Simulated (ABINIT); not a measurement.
**RbCl (Pm-3m): G0W0 in ABINIT against the screening cutoff in the self-energy**

Wanted: the cheapest screening cutoff in the self-energy that holds the gap of RbCl (Pm-3m).

Method: LDA and many-body steps on it, plane waves, in ABINIT 10.8.3.

## 1. Starting point

It takes space group Pm-3m (No. 221, cubic). The conventional cell has a = 3.936 Å, b = 3.936 Å, c = 3.936 Å, α = 90.00°, β = 90.00°, γ = 90.00°. Nearest to Rb lie 8 Cl at 3.41 Å. Nearest to Cl lie 8 Rb at 3.41 Å. Farther neighbours and most contacts between anions are not listed.

The cell and positions are those that the Materials Project relaxed with its own functionals (PBE, PBE+U or r2SCAN), kept fixed. This is not the form that RbCl usually takes at ambient conditions.

## 2. Screening, 2×2×2 mesh, 107 bands, screening to 176.9 eV

This step: ABINIT 10.8.3; RPA screening on LDA, plane waves, norm-conserving pseudopotentials.

The RPA dielectric matrix is built and inverted for each q.

File run.abi:

```
acell 3*1.0 Angstrom
rprim 
  3.935970510000 0.000000000000 0.000000000000
  0.000000000000 3.935970510000 0.000000000000
  0.000000000000 0.000000000000 3.935970510000
ntypat 2
znucl 37 17
natom 2
typat 1 2
xred 
  0.000000000000 0.000000000000 0.000000000000
  0.500000000000 0.500000000000 0.500000000000
pp_dirpath "pseudos"
pseudos "Rb.upf, Cl.upf"
ecut 24
ngkpt 2 2 2
nshiftk 1
shiftk 0 0 0
kptopt 1
chksymbreak 0
istwfk *1
occopt 1
irdwfk 1
optdriver 3
nband 107
ecuteps 6.5
inclvkb 2
awtr 1
symchi 1
indata_prefix "in"
outdata_prefix "out"
tmpdata_prefix "tmp"
```

Command:

```sh
$ OMP_NUM_THREADS=1 mpirun -n 4 abinit run.abi > log
```

Output:

```text
.Version 10.8.3 of ABINIT. v10.8.2 released Aug 2026.

 Symmetries : space group Pm -3 m (#221); Bravais cP (primitive cubic)
[... echo of the input left out ...]
== DATASET  1 ==================================================================
-   mpi_nproc: 4, omp_nthreads: 1 (-1 if OMP is not activated)

--- !DatasetInfo
iteration_state: {dtset: 1, }
dimensions: {natom: 2, nkpt: 4, mband: 107, nsppol: 1, nspinor: 1, nspden: 1, mpw: 2360, }
cutoff_energies: {ecut:  24.0, pawecutdg:  -1.0, }
electrons: {nelect:   1.60000000E+01, charge:   0.00000000E+00, occopt:   1.00000000E+00, tsmear:   1.00000000E-02, }

 SCREENING: Calculation of the susceptibility and dielectric matrices

 Based on a program developped by R.W. Godby, V. Olevano, G. Onida, and L. Reining.
 Incorporated in ABINIT by V. Olevano, G.-M. Rignanese, and M. Torrent.
.Using double precision arithmetic ; gwpc =  8

[... cell and pseudopotentials left out ...]
--------------------------------------------------------------------------------

 ==== K-mesh for the wavefunctions ====
 Number of points in the irreducible wedge :     4
[... list of points left out ...]
 Together with 48 symmetry operations and time-reversal symmetry
 yields     8 points in the full Brillouin Zone.

 ==== Q-mesh for the screening function ====
 Number of points in the irreducible wedge :     4
[... list of points left out ...]
 Together with 48 symmetry operations and time-reversal symmetry
 yields     8 points in the full Brillouin Zone.

 setmesh: FFT mesh size selected  =    25x   25x   25
          total number of points  =        15625

 vcoul_init : cutoff-mode = AUXILIARY_FUNCTION
 q-points for optical limit:   1
     1)      0.000010    0.000020    0.000030

- screening: taking advantage of time-reversal symmetry
- Maximum band index for partially occupied states nbvw = 8
- Remaining bands to be divided among processors   nbcw = 99
- Number of bands treated by each node ~24

 Number of electrons calculated from density =   16.0000; Expected =   16.0000
 average of density, n =  0.038884
 r_s =    1.8311
 omega_plasma =   19.0213 [eV]

 calculating chi0 at frequencies [eV] :
  1    0.000000E+00    0.000000E+00
  2    0.000000E+00    1.902127E+01

--------------------------------------------------------------------------------
  q-point number  1        q = ( 0.000000, 0.000000, 0.000000) [r.l.u.]
--------------------------------------------------------------------------------
[... chi0 elements left out ...]
 For q-point:  0.000010 0.000020 0.000030
  dielectric constant =   3.1303
  dielectric constant without local fields =   3.6241

  Average fulfillment of the sum rule on Im[epsilon] for q-point    1 :     78.50  [%]
[... wings left out ...]
  q-point number  2        q = ( 0.500000, 0.000000, 0.000000) [r.l.u.]
--------------------------------------------------------------------------------
[... chi0 elements left out ...]
  Average fulfillment of the sum rule on Im[epsilon] for q-point    2 :     83.73  [%]

 [... 2 further q-points ...]
```

Wall time 3.6 s (4 MPI ranks of Arm Neoverse V2, shared host); peak memory 0.45 GiB.

Numbers from this step:

| Quantity | Value |
| --- | --- |
| ε∞ with local fields, on this mesh, along the program's q direction | 3.130 |
| the same without local fields | 3.624 |
| plasma frequency | 19.02 eV |
| plane waves in the screening matrix | 341 |

Local fields lower ε∞ by 14 %. On a Γ-centred mesh this coarse the value itself is usually too large, while a short band sum pulls it down.

## 3. 0.7 Ha

This step: G0W0 on LDA, plane waves, norm-conserving pseudopotentials.

Changes to run.abi since step 2:

```diff
@@ -23,8 +23,17 @@
 irdwfk 1
-optdriver 3
+optdriver 4
 nband 107
-ecuteps 6.5
-inclvkb 2
-awtr 1
-symchi 1
+gwcalctyp 0
+ecutsigx 24
+symsigma 1
+nkptgw 2
+kptgw 
+  0.5000000000 0.5000000000 0.0000000000
+  0.0000000000 0.0000000000 0.0000000000
+bdgw 
+  6 10
+  6 11
+ecuteps 0.7
+irdscr 1
+ppmodel 1
 indata_prefix "in"
```

Output:

```text
.Version 10.8.3 of ABINIT. v10.8.2 released Aug 2026.

 Symmetries : space group Pm -3 m (#221); Bravais cP (primitive cubic)
[... echo of the input left out ...]
== DATASET  1 ==================================================================
-   mpi_nproc: 4, omp_nthreads: 1 (-1 if OMP is not activated)

--- !DatasetInfo
iteration_state: {dtset: 1, }
dimensions: {natom: 2, nkpt: 4, mband: 107, nsppol: 1, nspinor: 1, nspden: 1, mpw: 2360, }
cutoff_energies: {ecut:  24.0, pawecutdg:  -1.0, }
electrons: {nelect:   1.60000000E+01, charge:   0.00000000E+00, occopt:   1.00000000E+00, tsmear:   1.00000000E-02, }

 SIGMA: Calculation of the GW corrections

 Based on a program developped by R.W. Godby, V. Olevano, G. Onida, and L. Reining.
 Incorporated in ABINIT by V. Olevano, G.-M. Rignanese, and M. Torrent.
.Using double precision arithmetic ; gwpc =  8

[... cell and pseudopotentials left out ...]
--------------------------------------------------------------------------------

 ==== K-mesh for the wavefunctions ====
 Number of points in the irreducible wedge :     4
[... list of points left out ...]
 Together with 48 symmetry operations and time-reversal symmetry
 yields     8 points in the full Brillouin Zone.

 ==== Q-mesh for screening function ====
 Number of points in the irreducible wedge :     4
[... list of points left out ...]
 Together with 48 symmetry operations and time-reversal symmetry
 yields     8 points in the full Brillouin Zone.

 vcoul_init : cutoff-mode = AUXILIARY_FUNCTION
 q-points for optical limit:   1
     1)      0.000010    0.000020    0.000030
 setmesh: FFT mesh size selected  =    36x   36x   36
          total number of points  =        46656

 Number of electrons calculated from density =   16.0000; Expected =   16.0000
 average of density, n =  0.038884
 r_s =    1.8311
 omega_plasma =   19.0213 [eV]

 === KS Band Gaps ===
  >>>> For spin  1
   Minimum direct gap =   4.6201 [eV], located at k-point      :   0.0000  0.0000  0.0000
   Fundamental gap    =   4.5235 [eV], Top of valence bands at :   0.5000  0.5000  0.0000
                                       Bottom of conduction at :   0.0000  0.0000  0.0000
 SIGMA fundamental parameters:
 PLASMON POLE MODEL  1
 number of plane-waves for SigmaX                 2325
 number of plane-waves for SigmaC and W              7
 number of plane-waves for wavefunctions          2325
 number of bands                                   107
 number of independent spin polarizations            1
 number of spinorial components                      1
 number of k-points in IBZ                           4
 number of q-points in IBZ                           4
 number of symmetry operations                      48
 number of k-points in BZ                            8
 number of q-points in BZ                            8
 number of frequencies for dSigma/dE                 9
 frequency step for dSigma/dE [eV]                0.25
 number of omega for Sigma on real axis              0
 max omega for Sigma on real axis  [eV]           0.00
 zcut for avoiding poles [eV]                     0.10

 EPSILON^-1 parameters (SCR file):
 dimension of the eps^-1 matrix on file            341
 dimension of the eps^-1 matrix used                 7
 number of plane-waves for wavefunctions          2325
 number of bands                                   107
 number of q-points in IBZ                           4
 number of frequencies                               2
 number of real frequencies                          1
 number of imag frequencies                          1

 matrix elements of self-energy operator (all in [eV])

 Perturbative Calculation

--- !SelfEnergy_ee
iteration_state: {dtset: 1, }
kpoint     : [   0.500,    0.500,    0.000, ]
spin       : 1
KS_gap     :    5.838
QP_gap     :    9.362
Delta_QP_KS:    3.525
data: !SigmaeeData |
     Band     E0 <VxcDFT>   SigX SigC(E0)      Z dSigC/dE  Sig(E)    E-E0       E
        6  -1.325 -13.412 -17.767   2.339   0.867  -0.154 -15.159  -1.747  -3.072
        7  -1.325 -13.412 -17.767   2.339   0.867  -0.154 -15.159  -1.747  -3.072
        8  -0.461 -14.135 -18.527   2.409   0.868  -0.152 -15.857  -1.722  -2.183
        9   5.377  -8.187  -3.322  -2.798   0.872  -0.146  -6.384   1.802   7.179
       10   6.177  -8.822  -3.834  -2.784   0.874  -0.144  -6.895   1.927   8.104

--- !SelfEnergy_ee
iteration_state: {dtset: 1, }
kpoint     : [   0.000,    0.000,    0.000, ]
spin       : 1
KS_gap     :    4.620
QP_gap     :    8.087
Delta_QP_KS:    3.467
data: !SigmaeeData |
     Band     E0 <VxcDFT>   SigX SigC(E0)      Z dSigC/dE  Sig(E)    E-E0       E
        6  -0.557 -14.071 -18.435   2.388   0.868  -0.152 -15.787  -1.715  -2.273
        7  -0.557 -14.071 -18.435   2.388   0.868  -0.152 -15.787  -1.715  -2.273
        8  -0.557 -14.071 -18.435   2.388   0.868  -0.152 -15.787  -1.715  -2.273
        9   4.063  -8.425  -3.597  -2.824   0.874  -0.144  -6.673   1.752   5.815
       10   5.467  -8.181  -3.334  -2.829   0.872  -0.147  -6.422   1.759   7.226
       11   5.467  -8.181  -3.334  -2.829   0.872  -0.147  -6.422   1.759   7.226

== END DATASET(S) ==============================================================
================================================================================

 -outvars: echo values of variables after computation  --------
           etotal      0.0000000000E+00
            nband         107
             nkpt           4
          spgroup         221
 [... the other variables as echoed above ...]

 Calculation completed.
```

The job ended after 2 s (4 MPI ranks; peak memory 0.11 GiB).

This step gave:

- G0W0 gap on the points computed: 7.998 eV
- starting gap on the mesh: 4.524 eV
- k of the valence top: 0.5, 0.5, 0
- k of the conduction bottom: 0, 0, 0
- Z at the valence top: 0.868
- Z at the conduction bottom: 0.874
- least direct G0W0 gap on the computed points: 8.088 eV

## 4. 1.3 Ha

Changes to run.abi since step 3:

```diff
@@ -35,3 +35,3 @@
   6 11
-ecuteps 0.7
+ecuteps 1.3
 irdscr 1
```

Output:

```text
.Version 10.8.3 of ABINIT. v10.8.2 released Aug 2026.

 Symmetries : space group Pm -3 m (#221); Bravais cP (primitive cubic)
[... echo of the input left out ...]
== DATASET  1 ==================================================================
-   mpi_nproc: 4, omp_nthreads: 1 (-1 if OMP is not activated)

--- !DatasetInfo
iteration_state: {dtset: 1, }
dimensions: {natom: 2, nkpt: 4, mband: 107, nsppol: 1, nspinor: 1, nspden: 1, mpw: 2360, }
cutoff_energies: {ecut:  24.0, pawecutdg:  -1.0, }
electrons: {nelect:   1.60000000E+01, charge:   0.00000000E+00, occopt:   1.00000000E+00, tsmear:   1.00000000E-02, }

 SIGMA: Calculation of the GW corrections

 Based on a program developped by R.W. Godby, V. Olevano, G. Onida, and L. Reining.
 Incorporated in ABINIT by V. Olevano, G.-M. Rignanese, and M. Torrent.
.Using double precision arithmetic ; gwpc =  8

[... cell and pseudopotentials left out ...]
--------------------------------------------------------------------------------

 ==== K-mesh for the wavefunctions ====
 Number of points in the irreducible wedge :     4
[... list of points left out ...]
 Together with 48 symmetry operations and time-reversal symmetry
 yields     8 points in the full Brillouin Zone.

 ==== Q-mesh for screening function ====
 Number of points in the irreducible wedge :     4
[... list of points left out ...]
 Together with 48 symmetry operations and time-reversal symmetry
 yields     8 points in the full Brillouin Zone.

 vcoul_init : cutoff-mode = AUXILIARY_FUNCTION
 q-points for optical limit:   1
     1)      0.000010    0.000020    0.000030
 setmesh: FFT mesh size selected  =    36x   36x   36
          total number of points  =        46656

 Number of electrons calculated from density =   16.0000; Expected =   16.0000
[...]
number of omega for Sigma on real axis              0
 max omega for Sigma on real axis  [eV]           0.00
 zcut for avoiding poles [eV]                     0.10

 EPSILON^-1 parameters (SCR file):
 dimension of the eps^-1 matrix on file            341
 dimension of the eps^-1 matrix used                27
 number of plane-waves for wavefunctions          2325
 number of bands                                   107
 number of q-points in IBZ                           4
 number of frequencies                               2
 number of real frequencies                          1
 number of imag frequencies                          1

 matrix elements of self-energy operator (all in [eV])

 Perturbative Calculation

--- !SelfEnergy_ee
iteration_state: {dtset: 1, }
kpoint     : [   0.500,    0.500,    0.000, ]
spin       : 1
KS_gap     :    5.838
QP_gap     :    8.597
Delta_QP_KS:    2.759
data: !SigmaeeData |
     Band     E0 <VxcDFT>   SigX SigC(E0)      Z dSigC/dE  Sig(E)    E-E0       E
        6  -1.325 -13.412 -17.767   2.549   0.823  -0.215 -14.898  -1.486  -2.811
        7  -1.325 -13.412 -17.767   2.549   0.823  -0.215 -14.898  -1.486  -2.811
        8  -0.461 -14.135 -18.527   2.682   0.824  -0.213 -15.545  -1.410  -1.871
[...]
--- !SelfEnergy_ee
iteration_state: {dtset: 1, }
kpoint     : [   0.000,    0.000,    0.000, ]
spin       : 1
KS_gap     :    4.620
QP_gap     :    7.257
Delta_QP_KS:    2.637
data: !SigmaeeData |
     Band     E0 <VxcDFT>   SigX SigC(E0)      Z dSigC/dE  Sig(E)    E-E0       E
[...]
10   5.467  -8.181  -3.334  -3.220   0.858  -0.165  -6.785   1.396   6.863
       11   5.467  -8.181  -3.334  -3.220   0.858  -0.165  -6.785   1.396   6.863

== END DATASET(S) ==============================================================
================================================================================

 -outvars: echo values of variables after computation  --------
           etotal      0.0000000000E+00
            nband         107
             nkpt           4
          spgroup         221
 [... the other variables as echoed above ...]

 Calculation completed.
```

Run time: 2.1 s. Hardware: 4 MPI ranks; peak memory 0.11 GiB; 8.1 s of CPU time.

This step gave:

* G0W0 gap on the points computed: 7.154 eV
* starting gap on the mesh: 4.524 eV
* k of the valence top: 0.5, 0.5, 0
* k of the conduction bottom: 0, 0, 0
* Z at the valence top: 0.824
* Z at the conduction bottom: 0.858
* least direct G0W0 gap on the computed points: 7.257 eV

## 5. 2.3 Ha

The self-energy is evaluated for the states that the input lists, and the levels follow from it, in one-shot runs by the linearised quasiparticle equation.

Changes to run.abi since step 4:

```diff
@@ -35,3 +35,3 @@
   6 11
-ecuteps 1.3
+ecuteps 2.3
 irdscr 1
```

Output:

```text
.Version 10.8.3 of ABINIT. v10.8.2 released Aug 2026.

 Symmetries : space group Pm -3 m (#221); Bravais cP (primitive cubic)
[... echo of the input left out ...]
== DATASET  1 ==================================================================
-   mpi_nproc: 4, omp_nthreads: 1 (-1 if OMP is not activated)

--- !DatasetInfo
iteration_state: {dtset: 1, }
dimensions: {natom: 2, nkpt: 4, mband: 107, nsppol: 1, nspinor: 1, nspden: 1, mpw: 2360, }
cutoff_energies: {ecut:  24.0, pawecutdg:  -1.0, }
[...]
Band     E0 <VxcDFT>   SigX SigC(E0)      Z dSigC/dE  Sig(E)    E-E0       E
[...]
10   5.467  -8.181  -3.334  -3.245   0.856  -0.168  -6.810   1.371   6.838
       11   5.467  -8.181  -3.334  -3.245   0.856  -0.168  -6.810   1.371   6.838

== END DATASET(S) ==============================================================
================================================================================

 -outvars: echo values of variables after computation  --------
           etotal      0.0000000000E+00
            nband         107
             nkpt           4
          spgroup         221
 [... the other variables as echoed above ...]

 Calculation completed.
```

It took 2.6 s on 4 MPI ranks; peak memory 0.11 GiB.

Numbers from this step:

| Item | Value |
| --- | --- |
| G0W0 gap on the points computed | 7.224 eV |
| starting gap on the mesh | 4.524 eV |
| k of the valence top | 0.5, 0.5, 0 |
| k of the conduction bottom | 0, 0, 0 |
| least direct G0W0 gap on the computed points | 7.317 eV |

The gap on the mesh goes from 4.52 eV to 7.22 eV, a correction of +2.70 eV.

(Continued in part 2 of 2.)

[Paths, hosts, dates, memory and timing lines, banners, echoed tables and standing remarks are left out of the program output.]

[Logs are printed without paths, hosts, clocks, repeated set-up lines and the standing remarks that a program may print on its own settings, such as how far it seeks lower states.]

[Runs of the session that timed out or met a known fault of the program may be left out.]

[Hosts, paths, dates, database ids (printed as entryN), source tags and the programs' standing remarks are cut or masked in the printed files.]

[G0W0 gaps are taken among the corrected bands and points alone; a level outside them can change the order at an edge.]

[Where the unnamed code stands beside ABINIT at settings called matched, ABINIT's density can come from a denser mesh and the files from another edition; pairs whose starting gaps differed by over 0.03 eV were left out, so agreement reads better than it is.]
